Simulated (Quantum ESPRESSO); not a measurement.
# Band extrema and thermoelectric coefficients of NaHO, part 2 of 5

How do electrons and holes move in NaHO? Find the band edges, their curvature and the transport coefficients against doping.

Quantum ESPRESSO 7.5; DFT PBEsol, scalar-relativistic, plane waves, GBRV ultrasoft pseudopotentials.

So far, gap on the ground-state mesh (eV): step 2 (a first look on a coarse mesh) 3.21.

### Step 3. Relaxing the structure

Band edges move by tens of meV for each per cent of volume, so cell and ions are relaxed before anything is read from the bands.

The input, relax.in:

```
&CONTROL
  calculation   = 'vc-relax'
  prefix        = 'x'
  outdir        = './tmp'
  pseudo_dir    = './pseudo'
  tprnfor       = .true.
  tstress       = .true.
  forc_conv_thr = 2.0d-05
  etot_conv_thr = 1.0d-07
  nstep         = 40
/
&SYSTEM
  ibrav       = 0
  nat         = 3
  ntyp        = 3
  ecutwfc     = 45.0
  ecutrho     = 270.0
  occupations = 'fixed'
  nbnd        = 10
/
&ELECTRONS
  conv_thr         = 1.0d-11
  mixing_beta      = 0.7
  electron_maxstep = 100
/
&IONS
/
&CELL
  press_conv_thr = 0.1
/
ATOMIC_SPECIES
 Na     22.9898  Na.upf
 H       1.0080  H.upf
 O      15.9990  O.upf
CELL_PARAMETERS angstrom
     1.905653039    1.100229295    2.540512000
    -1.905653039    1.100229295    2.540512000
     0.000000000   -2.200458591    2.540512000
ATOMIC_POSITIONS crystal
 Na     0.014030000   0.014030000   0.014030000
 H      0.613306000   0.613306000   0.613306000
 O      0.485869000   0.485869000   0.485869000
K_POINTS automatic
 9 9 9 0 0 0
```

On the command line:

```console
OMP_NUM_THREADS=1 mpirun -n 4 pw.x -nk 4 -in relax.in > relax.out
```

The log of the run:

```text
[banner, memory and clock lines left out]
Program PWSCF v.7.5

     Message from routine setup:
     using ibrav=0 with symmetry is DISCOURAGED, use correct ibrav instead

     G-vector sticks info

     bravais-lattice index     =            0
     lattice parameter (alat)  =       6.3513  a.u.
     unit-cell volume          =     215.6732 (a.u.)^3
     number of atoms/cell      =            3
     number of atomic types    =            3
     number of electrons       =        16.00
     number of Kohn-Sham states=           10
     kinetic-energy cutoff     =      45.0000  Ry
     charge density cutoff     =     270.0000  Ry
     scf convergence threshold =      1.0E-11
     mixing beta               =       0.7000
     number of iterations used =            8  plain     mixing
     energy convergence thresh.=      1.0E-07
     force convergence thresh. =      2.0E-05
     press convergence thresh. =      1.0E-01
     Exchange-correlation= SLA  PW   PSX  PSC
                           (   1   4  10   8   0   0   0)
     nstep                     =           40

     celldm(1)=   6.351341  celldm(2)=   0.000000  celldm(3)=   0.000000
     celldm(4)=   0.000000  celldm(5)=   0.000000  celldm(6)=   0.000000

     crystal axes: (cart. coord. in units of alat)
               a(1) = (   0.566992   0.327353   0.755883 )
               a(2) = (  -0.566992   0.327353   0.755883 )
               a(3) = (   0.000000  -0.654706   0.755883 )

     reciprocal axes: (cart. coord. in units 2 pi/alat)
               b(1) = (  0.881846  0.509134  0.440985 )
               b(2) = ( -0.881846  0.509134  0.440985 )
               b(3) = (  0.000000 -1.018268  0.440985 )

     PseudoPot. # 1 for Na read from file:
     ./pseudo/Na.upf
     Pseudo is Ultrasoft, Zval =  9.0
     Using radial grid of  819 points,  5 beta functions with:
                l(1) =   0
                l(2) =   0
                l(3) =   1
                l(4) =   1
                l(5) =   2
     Q(r) pseudized with  8 coefficients,  rinner =    1.250   1.250   1.250
                                                       1.250   1.250

     PseudoPot. # 2 for H  read from file:
     ./pseudo/H.upf
     Pseudo is Ultrasoft, Zval =  1.0
     Using radial grid of  615 points,  2 beta functions with:
                l(1) =   0
                l(2) =   0
     Q(r) pseudized with  8 coefficients,  rinner =    0.700

     PseudoPot. # 3 for O  read from file:
     ./pseudo/O.upf
     Pseudo is Ultrasoft + core correction, Zval =  6.0
     Using radial grid of  737 points,  5 beta functions with:
                l(1) =   0
                l(2) =   0
                l(3) =   1
                l(4) =   1
                l(5) =   2
     Q(r) pseudized with  8 coefficients,  rinner =    0.900   0.900   0.900
                                                       0.900   0.900

     atomic species   valence    mass     pseudopotential
     Na                9.00    22.98980     Na( 1.00)
     H                 1.00     1.00800     H ( 1.00)
     O                 6.00    15.99900     O ( 1.00)

      6 Sym. Ops. (no inversion) found

   Cartesian axes

     site n.     atom                  positions (alat units)
         1        Na     tau(   1) = (   0.0000000  -0.0000000   0.0318151  )
         2        H      tau(   2) = (  -0.0000000  -0.0000000   1.3907631  )
         3        O      tau(   3) = (   0.0000000  -0.0000000   1.1017806  )

     number of k points=    85
                       cart. coord. in units 2pi/alat
        k(    1) = (   0.0000000   0.0000000   0.0000000), wk =   0.0027435
        k(    2) = (   0.0000000  -0.1131409   0.0489984), wk =   0.0164609
        k(    3) = (   0.0000000  -0.2262818   0.0979967), wk =   0.0164609
        k(    4) = (   0.0000000  -0.3394227   0.1469951), wk =   0.0164609
        k(    5) = (   0.0000000  -0.4525636   0.1959934), wk =   0.0164609
        k(    6) = (  -0.0979829  -0.0565704   0.0979967), wk =   0.0164609
        k(    7) = (  -0.0979829  -0.1697113   0.1469951), wk =   0.0329218
        k(    8) = (  -0.0979829  -0.2828522   0.1959934), wk =   0.0329218
        k(    9) = (  -0.0979829  -0.3959931   0.2449918), wk =   0.0329218
        k(   10) = (  -0.0979829   0.5091340  -0.1469951), wk =   0.0329218
        k(   11) = (  -0.0979829   0.3959931  -0.0979967), wk =   0.0329218
        k(   12) = (  -0.0979829   0.2828522  -0.0489984), wk =   0.0329218
        k(   13) = (  -0.0979829   0.1697113   0.0000000), wk =   0.0164609
        k(   14) = (  -0.1959658  -0.1131409   0.1959934), wk =   0.0164609
        k(   15) = (  -0.1959658  -0.2262818   0.2449918), wk =   0.0329218
        k(   16) = (  -0.1959658  -0.3394227   0.2939902), wk =   0.0329218
[...]
Dense  grid:    16213 G-vectors     FFT dimensions: (  36,  36,  36)

     Smooth grid:     8817 G-vectors     FFT dimensions: (  27,  27,  27)

     Check: negative core charge=   -0.000003

     Initial potential from superposition of free atoms

     starting charge      15.9936, renormalised to      16.0000
     Starting wfcs are   10 randomized atomic wfcs

     per-process dynamical memory:    26.4 Mb

     Self-consistent Calculation

     iteration #  1     ecut=    45.00 Ry     beta= 0.70
     Davidson diagonalization with overlap
     ethr =  1.00E-02,  avg # of iterations =  3.9

     total energy              =    -128.45883022 Ry
     estimated scf accuracy    <       0.47447916 Ry

     iteration #  2     ecut=    45.00 Ry     beta= 0.70
     Davidson diagonalization with overlap
     ethr =  2.97E-03,  avg # of iterations =  2.4

     total energy              =    -128.54889000 Ry
     estimated scf accuracy    <       0.69160770 Ry

     iteration #  3     ecut=    45.00 Ry     beta= 0.70
     Davidson diagonalization with overlap
     ethr =  2.97E-03,  avg # of iterations =  2.0

     total energy              =    -128.67692714 Ry
     estimated scf accuracy    <       0.00328261 Ry

     iteration #  4     ecut=    45.00 Ry     beta= 0.70
     Davidson diagonalization with overlap
     ethr =  2.05E-05,  avg # of iterations =  3.1

     total energy              =    -128.67730586 Ry
     estimated scf accuracy    <       0.00085789 Ry

     iteration #  5     ecut=    45.00 Ry     beta= 0.70
     Davidson diagonalization with overlap
     ethr =  5.36E-06,  avg # of iterations =  1.7

     total energy              =    -128.67731725 Ry
     estimated scf accuracy    <       0.00008109 Ry

     iteration #  6     ecut=    45.00 Ry     beta= 0.70
     Davidson diagonalization with overlap
[...]
number of k points=    85
                       cart. coord. in units 2pi/alat
[...]
k(   78) = (  -0.0000000   0.8033974   0.1010296), wk =   0.0164609
        k(   79) = (  -0.0000000   0.6886264   0.1515444), wk =   0.0164609
        k(   80) = (  -0.0993947  -0.0573855   0.5556627), wk =   0.0164609
        k(   81) = (  -0.0993947   0.8607830   0.1515444), wk =   0.0329218
        k(   82) = (  -0.0993947   0.7460119   0.2020592), wk =   0.0329218
        k(   83) = (   0.6957626   0.4016987  -0.2525739), wk =   0.0164609
        k(   84) = (  -0.0000000   0.0000000   0.6061775), wk =   0.0054870
        k(   85) = (  -0.0000000   0.9181685   0.2020592), wk =   0.0164609

     Dense  grid:    15211 G-vectors     FFT dimensions: (  36,  36,  36)

     Smooth grid:     8275 G-vectors     FFT dimensions: (  27,  27,  27)

     Check: negative core charge=   -0.000003

     Initial potential from superposition of free atoms

     starting charge      15.9936, renormalised to      16.0000
     Starting wfcs are   10 randomized atomic wfcs

     per-process dynamical memory:    31.6 Mb

     Self-consistent Calculation

[...]
total energy              =    -128.67855669 Ry
[...]
iteration #  5     ecut=    45.00 Ry     beta= 0.70
     Davidson diagonalization with overlap
     ethr =  3.19E-06,  avg # of iterations =  2.3

     total energy              =    -128.67859869 Ry
     estimated scf accuracy    <       0.00001634 Ry

     iteration #  6     ecut=    45.00 Ry     beta= 0.70
     Davidson diagonalization with overlap
     ethr =  1.02E-07,  avg # of iterations =  2.1

     total energy              =    -128.67860417 Ry
     estimated scf accuracy    <       0.00000343 Ry

     iteration #  7     ecut=    45.00 Ry     beta= 0.70
     Davidson diagonalization with overlap
     ethr =  2.14E-08,  avg # of iterations =  2.0

     total energy              =    -128.67860470 Ry
     estimated scf accuracy    <       0.00000003 Ry

     iteration #  8     ecut=    45.00 Ry     beta= 0.70
     Davidson diagonalization with overlap
     ethr =  2.07E-10,  avg # of iterations =  3.0

     total energy              =    -128.67860470 Ry
     estimated scf accuracy    <       0.00000007 Ry

     iteration #  9     ecut=    45.00 Ry     beta= 0.70
     Davidson diagonalization with overlap
     ethr =  2.07E-10,  avg # of iterations =  2.0

     total energy              =    -128.67860472 Ry
     estimated scf accuracy    <          1.3E-09 Ry

     iteration # 10     ecut=    45.00 Ry     beta= 0.70
     Davidson diagonalization with overlap
     ethr =  8.20E-12,  avg # of iterations =  2.0

     total energy              =    -128.67860472 Ry
     estimated scf accuracy    <          3.0E-12 Ry

     iteration # 11     ecut=    45.00 Ry     beta= 0.70
     Davidson diagonalization with overlap
     ethr =  1.00E-13,  avg # of iterations =  2.0

     total energy              =    -128.67860472 Ry
     estimated scf accuracy    <          9.4E-13 Ry

     iteration # 12     ecut=    45.00 Ry     beta= 0.70
     Davidson diagonalization with overlap
     ethr =  1.00E-13,  avg # of iterations =  1.0

     End of self-consistent calculation

          k = 0.0000 0.0000 0.0000 (  1047 PWs)   bands (ev):

[...]
k =-0.0994 0.5165-0.1515 (  1043 PWs)   bands (ev):

[...]
k =-0.0994 0.4017-0.1010 (  1042 PWs)   bands (ev):

[...]
k =-0.0994 0.2869-0.0505 (  1042 PWs)   bands (ev):

[...]
k =-0.1988 0.5739-0.1010 (  1036 PWs)   bands (ev):

[...]
k =-0.1988 0.4591-0.0505 (  1030 PWs)   bands (ev):

[...]
k =-0.2982 0.6312-0.0505 (  1025 PWs)   bands (ev):

[...]
k =-0.0000 0.5739-0.1010 (  1039 PWs)   bands (ev):

[...]
k =-0.0994 0.6312-0.0505 (  1037 PWs)   bands (ev):

[...]
k =-0.2982-0.1722 0.4546 (  1039 PWs)   bands (ev):

[...]
k = 0.4970 0.0574-0.2526 (  1036 PWs)   bands (ev):

[...]
k = 0.3976 0.2295-0.2526 (  1023 PWs)   bands (ev):

[...]
k = 0.3976 0.1148-0.2021 (  1033 PWs)   bands (ev):

[...]
k = 0.2982 0.1722-0.1515 (  1034 PWs)   bands (ev):

[...]
k =-0.0000-0.1148 0.3536 (  1040 PWs)   bands (ev):

[...]
k =-0.0000-0.2295 0.4041 (  1042 PWs)   bands (ev):

[...]
k =-0.0994-0.0574 0.4041 (  1038 PWs)   bands (ev):

[...]
k =-0.0994-0.1722 0.4546 (  1044 PWs)   bands (ev):

[...]
k =-0.1988-0.1148 0.5051 (  1043 PWs)   bands (ev):

[...]
k =-0.1988 0.5739 0.2021 (  1032 PWs)   bands (ev):

[...]
k = 0.5964 0.3443-0.3031 (  1033 PWs)   bands (ev):

[...]
k = 0.5964 0.2295-0.2526 (  1029 PWs)   bands (ev):

[...]
k = 0.4970 0.2869-0.2021 (  1030 PWs)   bands (ev):

[...]
k =-0.0000 0.0000 0.4546 (  1024 PWs)   bands (ev):

[...]
k =-0.0000-0.1148 0.5051 (  1034 PWs)   bands (ev):

[...]
k =-0.0000 0.8034 0.1010 (  1034 PWs)   bands (ev):

   -46.8919 -19.0768 -19.0138 -18.9923 -14.6361  -2.9700   0.9604   1.3901
     9.7440  11.7295

          k =-0.0000 0.6886 0.1515 (  1036 PWs)   bands (ev):

   -46.8922 -19.0562 -19.0286 -18.9982 -14.6611  -2.7658   0.7392   1.3152
    10.1174  12.0113

          k =-0.0994-0.0574 0.5557 (  1032 PWs)   bands (ev):

   -46.8915 -19.0881 -19.0002 -18.9942 -14.6139  -3.1397   1.2785   1.3273
     9.2382  11.8238

          k =-0.0994 0.8608 0.1515 (  1032 PWs)   bands (ev):

   -46.8911 -19.0820 -19.0080 -18.9983 -14.6060  -3.0966   1.1044   1.2846
     9.6219  12.0378

          k =-0.0994 0.7460 0.2021 (  1035 PWs)   bands (ev):

   -46.8915 -19.0613 -19.0194 -19.0052 -14.6364  -2.9069   0.9296   1.2039
    10.0532  12.3044

          k = 0.6958 0.4017-0.2526 (  1033 PWs)   bands (ev):

   -46.8910 -19.0774 -19.0090 -19.0030 -14.6060  -3.0737   1.0747   1.2312
     9.7514  12.2282

          k =-0.0000 0.0000 0.6062 (  1039 PWs)   bands (ev):

   -46.8908 -19.0997 -18.9965 -18.9965 -14.5703  -3.2761   1.3164   1.3164
     9.0831  12.0876

          k =-0.0000 0.9182 0.2021 (  1027 PWs)   bands (ev):

   -46.8906 -19.0961 -19.0018 -18.9976 -14.5671  -3.2518   1.2137   1.2973
     9.2947  12.2193

     highest occupied, lowest unoccupied level (ev):     1.9091    5.2661

!    total energy              =    -128.67860472 Ry
     estimated scf accuracy    <          2.2E-14 Ry

     The total energy is the sum of the following terms:
     one-electron contribution =     -81.15575263 Ry
     hartree contribution      =      46.15909321 Ry
     xc contribution           =     -22.10608573 Ry
     ewald contribution        =     -71.57585957 Ry

     convergence has been achieved in  12 iterations

     Forces acting on atoms (cartesian axes, Ry/au):

     atom    1 type  1   force =    -0.00000000   -0.00000000   -0.00001175
     atom    2 type  2   force =    -0.00000000    0.00000000    0.00001838
     atom    3 type  3   force =    -0.00000000   -0.00000000   -0.00000663

     Total force =     0.000023     Total SCF correction =     0.000000

     Computing stress (Cartesian axis) and pressure

          total   stress  (Ry/bohr**3)                   (kbar)     P=        0.38
   0.00000256   0.00000000  -0.00000000            0.38        0.00       -0.00
  -0.00000000   0.00000256   0.00000000           -0.00        0.38        0.00
  -0.00000000   0.00000000   0.00000270           -0.00        0.00        0.40

     XML data file, charge density, pseudopotentials, collected wavefunctions
```

Run time: 64 s. Hardware: 4 MPI ranks of Arm Neoverse V2, shared host; peak memory 0.08 GiB.

Relaxation path (22 of 24):

| step | energy less that of the first step (eV) | largest force (eV/Å) | volume (Å³) |
| --- | --- | --- | --- |
| 1 | 0.0000 | 0.7012 | 31.96 |
| 2 | -0.0004 | 0.7731 | 31.78 |
| 3 | -0.0100 | 0.1241 | 31.47 |
| 4 | -0.0144 | 0.1934 | 30.95 |
| 5 | -0.0171 | 0.1894 | 30.28 |
| 6 | -0.0176 | 0.0686 | 30.12 |
| 8 | -0.0179 | 0.0410 | 30.08 |
| 9 | -0.0181 | 0.0600 | 30.07 |
| 10 | -0.0183 | 0.0627 | 30.06 |
| 11 | -0.0185 | 0.0360 | 30.06 |
| 12 | -0.0185 | 0.0184 | 30.07 |
| 13 | -0.0185 | 0.0064 | 30.07 |
| 14 | -0.0185 | 0.0097 | 30.08 |
| 15 | -0.0185 | 0.0125 | 30.08 |
| 16 | -0.0185 | 0.0145 | 30.08 |
| 17 | -0.0185 | 0.0158 | 30.09 |
| 19 | -0.0185 | 0.0137 | 30.11 |
| 20 | -0.0185 | 0.0076 | 30.13 |
| 21 | -0.0185 | 0.0038 | 30.13 |
| 22 | -0.0185 | 0.0011 | 30.13 |
| 23 | -0.0185 | 0.0000 | 30.13 |
| 24 | -0.0171 | 0.0005 | 30.13 |

| conventional cell, symmetrised | before | after | change |
| --- | --- | --- | --- |
| a (Å) | 3.811 | 3.757 | -1.4 % |
| b (Å) | 3.811 | 3.757 | -1.4 % |
| c (Å) | 7.622 | 7.393 | -3.0 % |
| volume (Å³/atom) | 10.65 | 10.04 | -5.7 % |

The atoms that moved most (Å, as changes of fractional coordinates times the final cell):

```csv
atom,dx,dy,dz,length
O3,0.000,0.000,-0.032,0.032
Na1,0.000,0.000,0.023,0.023
H2,0.000,0.000,0.009,0.009
```

The relaxed structure:

```xyz
3
Lattice="1.8786 1.0846 2.4642 -1.8786 1.0846 2.4642 0.0000 -2.1692 2.4642" Properties=species:S:1:pos:R:3 pbc="T T T"
Na    0.0000    0.0000    0.1263
H     0.0000    0.0000    4.5432
O     0.0000    0.0000    3.5601
```

This step gave:

```yaml
free_energy: -1750.7616 eV
energy_per_atom: -583.5872 eV
volume_per_atom: 10.04 Å³
pressure: 0.03867 GPa
gap_on_the_ground_state_mesh: 3.357 eV
```

The relaxation ends with a largest force of 4.7e-4 eV/Å.

(Continued in part 3 of 5.)

[Launcher and loader lines and one remark on files are left out of these logs.]

[Logs are printed without paths, hosts, clocks, repeated set-up lines and the standing remarks that a program may print on its own settings, such as how far it seeks lower states.]

[Hosts, paths, dates, database ids (printed as entryN), source tags and the programs' standing remarks are cut or masked in the printed files.]
